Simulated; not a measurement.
## Sc_Mg in MgF2 (P4_2/mnm), charge −1

How does the lattice of MgF2 (P4_2/mnm) respond to Sc_Mg at charge −1, and which states lie at the filling edge? The model is a cell of 72 host atoms with 1 Mg taken out and 1 Sc put in.

Main program and level: unnamed code; plane-wave PAW DFT, PBEsol; relaxation and single points of a defect supercell at fixed charge in a uniform background.

## (1) The starting structure

The cell holds 72 atoms: 23 Mg, 48 F and 1 Sc. Its edges and angles: a = 9.279 Å, b = 9.279 Å, c = 9.191 Å, α = 90.0°, β = 90.0°, γ = 90.0°. It derives from MgF2 (space group P4_2/mnm). Nearest the centre at fractional (0.500, 0.500, 0.667): Sc68 at 0.00 Å, F15 at 1.99 Å, F71 at 1.99 Å, F28 at 2.00 Å, F54 at 2.00 Å, F34 at 2.00 Å, F48 at 2.00 Å, Mg62 at 3.06 Å. The cell carries charge −1.

The host's dielectric constants go in as inputs: (2.03, 2.03, 2.06) for the electrons alone, (5.73, 5.73, 4.84) with the ions, from a response run on this crystal (DFPT, PBEsol) at that run's own cell.

The cell's shortest repeat is 9.2 Å.

## (2) Relaxing the atoms, PBEsol

Each atom starts 0.05 Å or so off its site in a random direction: a symmetric start keeps its symmetry, and would miss off-centre moves and Jahn–Teller distortions. Forces are taken at one point at (¼, ¼, ¼). The cell holds 1 electron more than the neutral one, with a uniform background that keeps it neutral on the whole.

Input file qm1.relax/input.yaml:

```yaml
crystal:
  lattice:
    - [9.27873723, 0.0, 0.0]
    - [0.0, 9.27873723, 0.0]
    - [0.0, 0.0, 9.19092355]
  atoms:
    - { symbol: Mg, position: [0.25, 0.25, 0.16666667] }
    - { symbol: Mg, position: [0.0, 0.0, 0.0] }
    - { symbol: F, position: [0.34826869, 0.34826869, 0.0] }
    - { symbol: F, position: [0.40173131, 0.09826869, 0.16666667] }
    - { symbol: F, position: [0.15173131, 0.15173131, 0.0] }
    - { symbol: F, position: [0.09826869, 0.40173131, 0.16666667] }
    - { symbol: Mg, position: [0.25, 0.25, 0.5] }
    - { symbol: Mg, position: [0.0, 0.0, 0.33333333] }
    - { symbol: F, position: [0.34826869, 0.34826869, 0.33333333] }
    - { symbol: F, position: [0.40173131, 0.09826869, 0.5] }
    - { symbol: F, position: [0.15173131, 0.15173131, 0.33333333] }
    - { symbol: F, position: [0.09826869, 0.40173131, 0.5] }
    - { symbol: Mg, position: [0.25, 0.25, 0.83333333] }
    - { symbol: Mg, position: [0.0, 0.0, 0.66666667] }
    - { symbol: F, position: [0.34826869, 0.34826869, 0.66666667] }
    - { symbol: F, position: [0.40173131, 0.09826869, 0.83333333] }
    - { symbol: F, position: [0.15173131, 0.15173131, 0.66666667] }
    - { symbol: F, position: [0.09826869, 0.40173131, 0.83333333] }
    - { symbol: Mg, position: [0.25, 0.75, 0.16666667] }
    - { symbol: Mg, position: [0.0, 0.5, 0.0] }
    - { symbol: F, position: [0.34826869, 0.84826869, 0.0] }
    - { symbol: F, position: [0.40173131, 0.59826869, 0.16666667] }
    - { symbol: F, position: [0.15173131, 0.65173131, 0.0] }
    - { symbol: F, position: [0.09826869, 0.90173131, 0.16666667] }
    - { symbol: Mg, position: [0.25, 0.75, 0.5] }
    - { symbol: Mg, position: [0.0, 0.5, 0.33333333] }
    - { symbol: F, position: [0.34826869, 0.84826869, 0.33333333] }
    - { symbol: F, position: [0.40173131, 0.59826869, 0.5] }
    - { symbol: F, position: [0.15173131, 0.65173131, 0.33333333] }
    - { symbol: F, position: [0.09826869, 0.90173131, 0.5] }
    - { symbol: Mg, position: [0.25, 0.75, 0.83333333] }
    - { symbol: Mg, position: [0.0, 0.5, 0.66666667] }
    - { symbol: F, position: [0.34826869, 0.84826869, 0.66666667] }
    - { symbol: F, position: [0.40173131, 0.59826869, 0.83333333] }
    - { symbol: F, position: [0.15173131, 0.65173131, 0.66666667] }
    - { symbol: F, position: [0.09826869, 0.90173131, 0.83333333] }
    - { symbol: Mg, position: [0.75, 0.25, 0.16666667] }
    - { symbol: Mg, position: [0.5, 0.0, 0.0] }
    - { symbol: F, position: [0.84826869, 0.34826869, 0.0] }
    - { symbol: F, position: [0.90173131, 0.09826869, 0.16666667] }
    - { symbol: F, position: [0.65173131, 0.15173131, 0.0] }
    - { symbol: F, position: [0.59826869, 0.40173131, 0.16666667] }
    - { symbol: Mg, position: [0.75, 0.25, 0.5] }
    - { symbol: Mg, position: [0.5, 0.0, 0.33333333] }
    - { symbol: F, position: [0.84826869, 0.34826869, 0.33333333] }
    - { symbol: F, position: [0.90173131, 0.09826869, 0.5] }
    - { symbol: F, position: [0.65173131, 0.15173131, 0.33333333] }
    - { symbol: F, position: [0.59826869, 0.40173131, 0.5] }
    - { symbol: Mg, position: [0.75, 0.25, 0.83333333] }
    - { symbol: Mg, position: [0.5, 0.0, 0.66666667] }
    - { symbol: F, position: [0.84826869, 0.34826869, 0.66666667] }
    - { symbol: F, position: [0.90173131, 0.09826869, 0.83333333] }
    - { symbol: F, position: [0.65173131, 0.15173131, 0.66666667] }
    - { symbol: F, position: [0.59826869, 0.40173131, 0.83333333] }
    - { symbol: Mg, position: [0.75, 0.75, 0.16666667] }
    - { symbol: Mg, position: [0.5, 0.5, 0.0] }
    - { symbol: F, position: [0.84826869, 0.84826869, 0.0] }
    - { symbol: F, position: [0.90173131, 0.59826869, 0.16666667] }
    - { symbol: F, position: [0.65173131, 0.65173131, 0.0] }
    - { symbol: F, position: [0.59826869, 0.90173131, 0.16666667] }
    - { symbol: Mg, position: [0.75, 0.75, 0.5] }
    - { symbol: Mg, position: [0.5, 0.5, 0.33333333] }
    - { symbol: F, position: [0.84826869, 0.84826869, 0.33333333] }
    - { symbol: F, position: [0.90173131, 0.59826869, 0.5] }
    - { symbol: F, position: [0.65173131, 0.65173131, 0.33333333] }
    - { symbol: F, position: [0.59826869, 0.90173131, 0.5] }
    - { symbol: Mg, position: [0.75, 0.75, 0.83333333] }
    - { symbol: Sc, position: [0.5, 0.5, 0.66666667] }
    - { symbol: F, position: [0.84826869, 0.84826869, 0.66666667] }
    - { symbol: F, position: [0.90173131, 0.59826869, 0.83333333] }
    - { symbol: F, position: [0.65173131, 0.65173131, 0.66666667] }
    - { symbol: F, position: [0.59826869, 0.90173131, 0.83333333] }
  host:
    repeats: [2, 2, 3]
    atoms:
      - { symbol: Mg, position: [0.5, 0.5, 0.5] }
      - { symbol: Mg, position: [0.0, 0.0, 0.0] }
      - { symbol: F, position: [0.69653738, 0.69653738, 0.0] }
      - { symbol: F, position: [0.80346262, 0.19653738, 0.5] }
      - { symbol: F, position: [0.30346262, 0.30346262, 0.0] }
      - { symbol: F, position: [0.19653738, 0.80346262, 0.5] }
total_charge: -1
basis:
  ecutwfc: 420
  xc_grid: 2
hamiltonian:
  xc: pbesol
  pseudopotentials: { kind: paw, paw: { folder: soft_1 }, xc_functional: pbe }
kpoints:
  mp_grid: { grid: [1, 1, 1], shift: [0.25, 0.25, 0.25] }
scf:
  occupations: { method: fixed }
  max_iter: 100
output:
  forces: true
  charged_corrections:
    epsilon: [2.03, 2.03, 2.06]
    static_epsilon: [5.73, 5.73, 4.84]
    defect_position: [0.5, 0.5, 0.666667]
relax:
  f_tol: 0.02
  max_steps: 80
  random_displacement: { amplitude: 0.05, seed: 2061 }
checkpoint:
  write: "../qm1.relax.run"
  compress: false
  write_wavefunctions: true
  write_every: 100000
```

The run is started by

```console
dft run input.yaml --threads 4 --pin off --max-ram 15073MiB --backend cpu --events-out ev --progress --plain --runs-dir out
```

Numbers of over 12 decimals in the logs are rounded to 6 here.

The log of the run:

```text
[... repeated set-up lines and file paths are left out, and long positions are rounded to six places ...]
Engine: dft, aarch64-unknown-linux-gnu
Pseudopotentials: kind: paw
Pseudopotential: Mg, paw, valence charge 10, recommended cutoff 420 eV (normal), soft_1/Mg.paw
Pseudopotential: F, paw, valence charge 7, recommended cutoff 420 eV (normal), soft_1/F.paw
Pseudopotential: Sc, paw, valence charge 11, recommended cutoff 420 eV (normal), soft_1/Sc.paw
Functional definition: PBEsol
  exchange = pbesol_x
  correlation = pbesol_c
Crystal: 72 atoms, lattice volume = 791.292 Å³
Basis set: ecut = 420 eV, 15483 PW (Γ), exchange–correlation on 128×128×128 points (8 copies of the dense FFT grid, shifted against one another)
Bands: 361, of which v1, the nominal top of the filled ones, is band 289 counted from 1 (288 counted from 0)
Symmetry: 1 space group operations
k-points: 1
Non-local potential: Mg, projectors of the file, l = 0: 3, l = 1: 2, l = 2: 1
Non-local potential: F, projectors of the file, l = 0: 2, l = 1: 2, l = 2: 1
Non-local potential: Sc, projectors of the file, l = 0: 3, l = 1: 2, l = 2: 3, l = 3: 1
PAW form: soft (Blöchl's): semilocal exchange-correlation on the pseudo side does not see the compensation charge
PAW frozen core: Mg, regenerated for the run's functional, and the local potential with it (the file was generated under x = pbe(κ = 0.804, μ = 0.219515), c = pbe(β = 0.066725))
PAW frozen core: F, regenerated for the run's functional, and the local potential with it (the file was generated under x = pbe(κ = 0.804, μ = 0.219515), c = pbe(β = 0.066725))
PAW frozen core: Sc, regenerated for the run's functional, and the local potential with it (the file was generated under x = pbe(κ = 0.804, μ = 0.219515), c = pbe(β = 0.066725))
PAW one-centre angular grid: Mg, 110 points (default); XC on 64 Gauss nodes
PAW one-centre angular grid: F, 110 points (default); XC on 64 Gauss nodes
PAW one-centre angular grid: Sc, 590 points (default); XC on 64 Gauss nodes
Initial density: superposition of atomic densities (chi_scale 0.1, normalization cell, long waves kept (reshape's long-wave potential 0.13 eV rms))
Initial wavefunctions: pseudopotential atomic-orbital guess
Functional: x = pbesol(κ = 0.804, μ = 0.123457), c = pbesol(β = 0.046)
SCF iter   1: F=—  HF=-84650.873113 eV  |F-HF|=—  |Δ(HF+E_count)|=         —  Δρ=1.32e-1  dr2=1.24e2  ethr=3.10e-3  ⟨swp⟩=4.0  Hψ=1065  notcnv=0  defer=70
preconditioner: auto → Resta (q_TF=auto, 2.589 Å⁻¹)  ε∞=3.1  [insulator: Δε(μ)=0.192 eV  Ē_g=17.775 eV  n_scr=250 (ndim 8)  ℏωp=25.9 eV  f_vac=0.003  ε∞_Penn≈3.1]
SCF iter   2: F=—  HF=-84624.604276 eV  |F-HF|=—  |Δ(HF+E_count)|=    2.63e1  Δρ=5.59e-2  dr2=2.47e1  ethr=3.10e-3  ⟨swp⟩=3.0  Hψ=808  notcnv=0  defer=69
SCF iter   3: F=—  HF=-84619.378738 eV  |F-HF|=—  |Δ(HF+E_count)|=    5.23e0  Δρ=2.88e-2  dr2=8.03e0  ethr=3.10e-3  ⟨swp⟩=2.0  Hψ=661  notcnv=0  defer=66
SCF iter   4: F=—  HF=-84622.040618 eV  |F-HF|=—  |Δ(HF+E_count)|=    2.66e0  Δρ=4.25e-2  dr2=2.69e1  ethr=1.39e-3  ⟨swp⟩=3.0  Hψ=660  notcnv=0  defer=70  recentre
SCF iter   5: F=—  HF=-84617.772221 eV  |F-HF|=—  |Δ(HF+E_count)|=    4.27e0  Δρ=1.25e-2  dr2=1.65e0  ethr=1.39e-3  ⟨swp⟩=3.0  Hψ=661  notcnv=0  defer=66
SCF iter   6: F=—  HF=-84617.829300 eV  |F-HF|=—  |Δ(HF+E_count)|=   5.71e-2  Δρ=2.73e-2  dr2=1.28e1  ethr=2.86e-4  ⟨swp⟩=3.0  Hψ=587  notcnv=0  defer=69  recentre
SCF iter   7: F=—  HF=-84617.505986 eV  |F-HF|=—  |Δ(HF+E_count)|=   3.23e-1  Δρ=7.06e-3  dr2=7.71e-1  ethr=2.86e-4  ⟨swp⟩=3.0  Hψ=391  notcnv=0  defer=70
SCF iter   8: F=—  HF=-84617.480823 eV  |F-HF|=—  |Δ(HF+E_count)|=   2.52e-2  Δρ=5.62e-3  dr2=4.97e-1  ethr=1.33e-4  ⟨swp⟩=2.0  Hψ=297  notcnv=0  defer=70
SCF iter   9: F=—  HF=-84617.457032 eV  |F-HF|=—  |Δ(HF+E_count)|=   2.38e-2  Δρ=1.88e-3  dr2=4.57e-2  ethr=8.60e-5  ⟨swp⟩=2.0  Hψ=297  notcnv=0  defer=67
SCF iter  10: F=—  HF=-84617.504725 eV  |F-HF|=—  |Δ(HF+E_count)|=   4.77e-2  Δρ=1.61e-2  dr2=4.15e0  ethr=7.91e-6  ⟨swp⟩=3.0  Hψ=566  notcnv=0  defer=70
SCF iter  11: F=—  HF=-84617.456776 eV  |F-HF|=—  |Δ(HF+E_count)|=   4.79e-2  Δρ=1.55e-3  dr2=1.17e-2  ethr=7.91e-6  ⟨swp⟩=3.0  Hψ=565  notcnv=0  defer=70
SCF iter  12: F=—  HF=-84617.459064 eV  |F-HF|=—  |Δ(HF+E_count)|=   2.29e-3  Δρ=2.48e-3  dr2=1.08e-1  ethr=2.02e-6  ⟨swp⟩=2.0  Hψ=441  notcnv=0  defer=70  recentre
SCF iter  13: F=—  HF=-84617.456241 eV  |F-HF|=—  |Δ(HF+E_count)|=   2.82e-3  Δρ=1.37e-3  dr2=2.55e-2  ethr=2.02e-6  ⟨swp⟩=2.0  Hψ=298  notcnv=0  defer=68
SCF iter  14: F=—  HF=-84617.455276 eV  |F-HF|=—  |Δ(HF+E_count)|=   9.65e-4  Δρ=5.87e-4  dr2=4.37e-3  ethr=2.02e-6  ⟨swp⟩=2.0  Hψ=297  notcnv=0  defer=67
SCF iter  15: F=—  HF=-84617.456768 eV  |F-HF|=—  |Δ(HF+E_count)|=   1.49e-3  Δρ=2.76e-4  dr2=6.84e-4  ethr=7.57e-7  ⟨swp⟩=2.0  Hψ=629  notcnv=0  defer=67
SCF iter  16: F=—  HF=-84617.456732 eV  |F-HF|=—  |Δ(HF+E_count)|=   3.59e-5  Δρ=4.45e-5  dr2=2.22e-5  ethr=1.18e-7  ⟨swp⟩=2.0  Hψ=561  notcnv=0  defer=67
SCF iter  17: F=-84617.456731 eV  HF=-84617.456731 eV  |F-HF|=8.70e-7  |Δ(HF+E_count)|=   7.71e-7  Δρ=1.28e-5  dr2=1.29e-6  ethr=1.73e-9  ⟨swp⟩=4.0  Hψ=923  notcnv=0
SCF 1 converged in 17 iterations: F = -84617.456731 eV  dr2 = 1.29e-6
  greatest PAW one-centre occupation: 1.000 electrons in one spin orbital (limit 2), on the Mg atom at site 13 (counted from 0), in its partial waves of l = 0
relax step   1: F+E_penalty+E_count = -84617.45673058 eV  Δ(F+E_penalty+E_count) = +0.000e0 eV  max|allowed force component| = 1.918e0 eV/Å  Δτ_max = 0.0000 Å  (17 SCF iters, dr2 threshold 1.00e-5 eV, accepted)
[... the SCF cycles and remarks between the steps are left out from here to the last step ...]
relax step   2: F+E_penalty+E_count = -84618.30231267 eV  Δ(F+E_penalty+E_count) = -8.456e-1 eV  max|allowed force component| = 1.083e0 eV/Å  Δτ_max = 0.0711 Å  (11 SCF iters, dr2 threshold 1.00e-4 eV, accepted)
relax step   3: F+E_penalty+E_count = -84618.88100265 eV  Δ(F+E_penalty+E_count) = -5.787e-1 eV  max|allowed force component| = 1.249e-1 eV/Å  Δτ_max = 0.1162 Å  (14 SCF iters, dr2 threshold 7.33e-5 eV, accepted)
relax step   4: F+E_penalty+E_count = -84618.89386902 eV  Δ(F+E_penalty+E_count) = -1.287e-2 eV  max|allowed force component| = 2.311e-2 eV/Å  Δτ_max = 0.0264 Å  (12 SCF iters, dr2 threshold 9.75e-7 eV, accepted)
SCF iter   1: F=—  HF=-84618.894763 eV  |F-HF|=—  |Δ(HF+E_count)|=         —  Δρ=1.60e-3  dr2=4.42e-2  ethr=1.35e-4  ⟨swp⟩=4.0  Hψ=496  notcnv=0  defer=70
SCF iter   2: F=—  HF=-84618.927140 eV  |F-HF|=—  |Δ(HF+E_count)|=   3.24e-2  Δρ=6.34e-3  dr2=7.44e-1  ethr=7.64e-6  ⟨swp⟩=3.0  Hψ=657  notcnv=0  defer=70
SCF iter   3: F=—  HF=-84618.893224 eV  |F-HF|=—  |Δ(HF+E_count)|=   3.39e-2  Δρ=3.40e-4  dr2=6.21e-4  ethr=7.64e-6  ⟨swp⟩=3.0  Hψ=566  notcnv=0  defer=70
SCF iter   4: F=—  HF=-84618.893319 eV  |F-HF|=—  |Δ(HF+E_count)|=   9.46e-5  Δρ=5.25e-4  dr2=4.77e-3  ethr=1.07e-7  ⟨swp⟩=2.0  Hψ=563  notcnv=0  defer=69
SCF iter   5: F=—  HF=-84618.893144 eV  |F-HF|=—  |Δ(HF+E_count)|=   1.75e-4  Δρ=3.17e-5  dr2=1.22e-5  ethr=1.07e-7  ⟨swp⟩=2.0  Hψ=563  notcnv=0  defer=67
SCF iter   6: F=—  HF=-84618.894970 eV  |F-HF|=—  |Δ(HF+E_count)|=   1.83e-3  Δρ=3.04e-5  dr2=1.35e-5  ethr=2.11e-9  ⟨swp⟩=2.0  Hψ=557  notcnv=0  defer=66
SCF iter   7: F=—  HF=-84618.894969 eV  |F-HF|=—  |Δ(HF+E_count)|=   5.85e-7  Δρ=3.76e-6  dr2=1.49e-7  ethr=2.11e-9  ⟨swp⟩=2.0  Hψ=296  notcnv=0  defer=66
SCF iter   8: F=-84618.894969 eV  HF=-84618.894969 eV  |F-HF|=1.28e-8  |Δ(HF+E_count)|=   2.53e-9  Δρ=1.46e-6  dr2=1.75e-8  ethr=1.73e-11  ⟨swp⟩=4.0  Hψ=940  notcnv=0
SCF 5 converged in 8 iterations: F = -84618.894969 eV  dr2 = 1.75e-8
relax step   5: F+E_penalty+E_count = -84618.89496914 eV  Δ(F+E_penalty+E_count) = -1.100e-3 eV  max|allowed force component| = 4.052e-3 eV/Å  Δτ_max = 0.0091 Å  (8 SCF iters, accepted)
NSCF: frozen V_eff on 1 k-points
the band table was solved once a step of the walk had ended and its energy, with any forces and stress, was formed, with the checks that follow a solve (1499 applications of the Hamiltonian). They found nothing against the state; [...]
SCF converged after 8 iterations
Free energy (F): -84618.894969 eV
Harris-Foulkes:  -84618.894969 eV  (|F-HF|=1.28e-8)
Internal energy: -84618.894969 eV  (E = F + TS)
E sigma→0 (E₀):  -84618.894969 eV
Fermi energy:    9.670193 eV
--- Per-component energies (eV) ---
  E_band       = -9669.820261
  E_kinetic    = 11405.012605
  E_local      = -65455.246729  (includes V_loc(G=0)·N_el)
  E_nonlocal   = 8839.192993
  E_hartree    = 22915.333322
  E_xc         = -4377.195776
  E_vxc        = -5649.451511  (∫ρ·V_xc dr)
  E_paw        = -17151.351773  (= ΣΔE_a)
  E_vpaw       = -4640.028133  (= ΣTr[D̂ρ^β])
  E_aug_tail   = 0.030104  (compensation charges beyond the density's cutoff)
  E_ewald      = -40798.189821
  E_core_change = 3.520106  (= ΣΔE_core)
  E_smearing   = -0.000000  (= −TS)
  E_closure    = -0.000000  (closes the sum)
  E_deformation_potential = -13.045186  (in the stress; not in F)
  Σ components = -84618.894969   (vs F -84618.894969, Δ=0.00e0)
--- Forces (eV/Å), atoms counted from 1 ---
  atom   1  Mg     0.00023762    -0.00023149    -0.00182903
  atom   2  Mg     0.00044171    -0.00092227    -0.00152037
  [... 12 atoms left out ...]
  atom  15  F     -0.00196931     0.00058471    -0.00043926
  [... 12 atoms left out ...]
  atom  28  F      0.00188887    -0.00311018     0.00165524
  [... 5 atoms left out ...]
  atom  34  F      0.00215671    -0.00320740    -0.00263575
  atom  35  F     -0.00145774    -0.00033467    -0.00111161
  [... 12 atoms left out ...]
  atom  48  F     -0.00391719     0.00405168    -0.00052893
  [... 5 atoms left out ...]
  atom  54  F     -0.00119987     0.00309731     0.00051093
  [... 1 atom left out ...]
  atom  56  Mg    -0.00091740    -0.00086087     0.00289903
  [... 5 atoms left out ...]
  atom  62  Mg     0.00055037     0.00079044    -0.00322091
  [... 5 atoms left out ...]
  atom  68  Sc     0.00019370     0.00011471     0.00184337
  [... 2 atoms left out ...]
  atom  71  F      0.00114807    -0.00002614    -0.00083833
  [... 1 atom left out ...]
  max |Σ_I F_I| component: 1.81e-6 eV/Å
--- Charged-cell corrections in eV (Makov–Payne, q = -1.000 e, ε = [5.730, 5.730, 4.840]) ---
  F (periodic)     = -84618.894969  (uncorrected; the corrections below are reported, never added to it)
  E_corr1          = +0.406973  (monopole, q²α_M/2ε̄L, of the cell on which ε is isotropic)
  F Makov-Payne    = -84618.487996  (F + E_corr1; no measured alignment; for a localised charge, not one spread in a band: unchecked)
  no potential alignment in this run, which stands beside a crystal: run the host's input off dft write-host-input, and read the two finished runs by dft place-levels (neither reads a slab, a wire or a sheet, whose cell leaves a vacuum)
--- Band table (eV) ---
  k-point 0: bands = ["-68.1595", "-68.1590", "-68.1565", "-68.1559", [... 353 left out ...] "17.8085", "17.8187", "17.8586", "17.8859"]
--- Relaxed structure (5 steps of the walk, 5 accepted, 0 SCFs on fresh bases) ---
  F+E_penalty+E_count = -84618.89496914 eV   max|allowed force component| = 4.052e-3 eV/Å
  atoms:
    - { symbol: Mg, position: [0.250085, 0.249659, 0.166581] }
    - { symbol: Mg, position: [0.000399, -2.562095955839351e-5, 0.000127] }
    [... 12 atoms left out ...]
    - { symbol: F, position: [0.344697, 0.343974, 0.666682] }
    [... 12 atoms left out ...]
    - { symbol: F, position: [0.402312, 0.598723, 0.483584] }
    [... 5 atoms left out ...]
    - { symbol: F, position: [0.401857, 0.598284, 0.849455] }
    - { symbol: F, position: [0.151119, 0.652321, 0.666550] }
    [... 12 atoms left out ...]
    - { symbol: F, position: [0.599040, 0.401700, 0.483680] }
    [... 5 atoms left out ...]
    - { symbol: F, position: [0.598484, 0.401203, 0.849344] }
    [... 1 atom left out ...]
    - { symbol: Mg, position: [0.500426, 0.499947, 0.007942] }
    [... 5 atoms left out ...]
    - { symbol: Mg, position: [0.500468, 0.499965, 0.325096] }
    [... 5 atoms left out ...]
    - { symbol: Sc, position: [0.500365, 0.500025, 0.666505] }
    [... 2 atoms left out ...]
    - { symbol: F, position: [0.656157, 0.655961, 0.666383] }
    [... 1 atom left out ...]
```

Elapsed: 96 s, on 4 threads of Arm Neoverse V1, shared host; peak memory 1.9 GiB.

Relaxation path:

| step | energy less that of the first step (eV) | largest force component (eV/Å) |
| --- | --- | --- |
| 1 | 0.0000 | 1.9178 |
| 2 | -0.8456 | 1.0831 |
| 3 | -1.4243 | 0.1249 |
| 4 | -1.4371 | 0.0231 |
| 5 | -1.4382 | 0.0041 |

The atoms that moved most (Å, from the sites as typed, ahead of the random displacement, the mean shift of all atoms taken out):

| atom | dx | dy | dz | length |
| --- | --- | --- | --- | --- |
| F28 | 0.001 | 0.004 | -0.150 | 0.150 |
| F34 | -0.003 | 0.000 | 0.149 | 0.150 |
| F48 | 0.003 | 0.000 | -0.149 | 0.149 |
| F54 | -0.002 | -0.005 | 0.148 | 0.149 |
| Mg62 | 0.000 | 0.000 | -0.074 | 0.074 |
| Mg56 | 0.000 | 0.000 | 0.074 | 0.074 |
| F15 | -0.037 | -0.040 | 0.001 | 0.054 |
| F71 | 0.037 | 0.039 | -0.001 | 0.054 |

The largest force component ends at 0.0041 eV/Å, within the tolerance of 0.02 eV/Å. The energy fell by 1.44 eV, counted from the randomly displaced start.

Neighbours of Sc68 at the end:

| atom | distance (Å) |
| --- | --- |
| F15 | 2.045 |
| F71 | 2.045 |
| F28 | 2.120 |
| F54 | 2.120 |
| F34 | 2.120 |
| F48 | 2.120 |
| Mg62 | 3.138 |
| Mg56 | 3.138 |

(Part 1 of 2 ends here.)

[Logs are printed without paths, hosts, clocks, repeated set-up lines and the standing remarks that a program may print on its own settings, such as how far it seeks lower states.]

[Hosts, paths, dates, database ids (printed as entryN), source tags and the programs' standing remarks are cut or masked in the printed files.]

[A defect's name tells the site on which it was built; relaxed atoms can leave that site.]

[For some hosts the program warned that the k-mesh of the response run may be too coarse for force constants and the static dielectric constant; such warnings are not shown here.]
